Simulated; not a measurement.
Records of electronic-structure calculations.

```cif
data_in
_symmetry_space_group_name_H-M 'I4/mmm'
_symmetry_Int_Tables_number 139
_cell_length_a 3.1724
_cell_length_b 3.1724
_cell_length_c 5.0793
_cell_angle_alpha 90.000
_cell_angle_beta 90.000
_cell_angle_gamma 90.000
_cell_volume 51.12
loop_
_atom_site_label
_atom_site_type_symbol
_atom_site_symmetry_multiplicity
_atom_site_Wyckoff_symbol
_atom_site_fract_x
_atom_site_fract_y
_atom_site_fract_z
_atom_site_occupancy
In1 In 2 a 0.00000 0.00000 0.00000 1
_calc_subject 'Lattice dynamics of In (I4/mmm, 1 atom in the cell)'
_calc_method 'DFT PBEsol, scalar-relativistic, plane waves, PAW; PAW set soft_1'
_calc_program 'unnamed code'
_calc_settings_of_one_run 'cutoff 420 eV, 20×20×20 k-mesh, 4×4×4 q-mesh, Methfessel-Paxton occupations, smearing width 0.2 eV, PAW set soft 1'
_calc_cost '1 run, 8.7 min in all on 4 threads of Arm Neoverse V1, shared host (the runs of this entry)'
_calc_notes 'The program’s warnings: eigensolver not converged. With no gap, or one that is small against the smearing, the frequencies hang on the k mesh and the smearing, most of all near Kohn anomalies. The PAW files were made for PBE and serve the other functionals too. A phonon run warned that its eigensolver left some bands unconverged in a pass. These are harmonic frequencies at zero temperature: anharmonic shifts, linewidths and thermal expansion are left out.'
_calc_space_group_within_0p01_a 'I4/mmm'
_calc_volume_per_atom '25.6 Å³'
_calc_electronic_character 'no gap on this mesh'
_calc_lowest_mode_on_the_q_mesh_acoustic_modes_at_gamma_apart '19.1 cm⁻¹'
_calc_highest_frequency_on_the_path_or_at_a_solved_wavevector '119 cm⁻¹'
_calc_zero_point_energy_per_atom '12.3 meV'
_calc_heat_capacity_at_300_k '24.7 J/(mol atoms K)'
_calc_vibrational_entropy_at_300_k '56.8 J/(mol atoms K)'
_calc_debye_temperature_second_moment '134 K'
_calc_imaginary_modes_on_the_4x4x4_q_mesh 'none'
```

[Logs are printed without paths, hosts, clocks, repeated set-up lines and the standing remarks that a program may print on its own settings, such as how far it seeks lower states.]

[Hosts, paths, dates, database ids (printed as entryN), source tags and the programs' standing remarks are cut or masked in the printed files.]
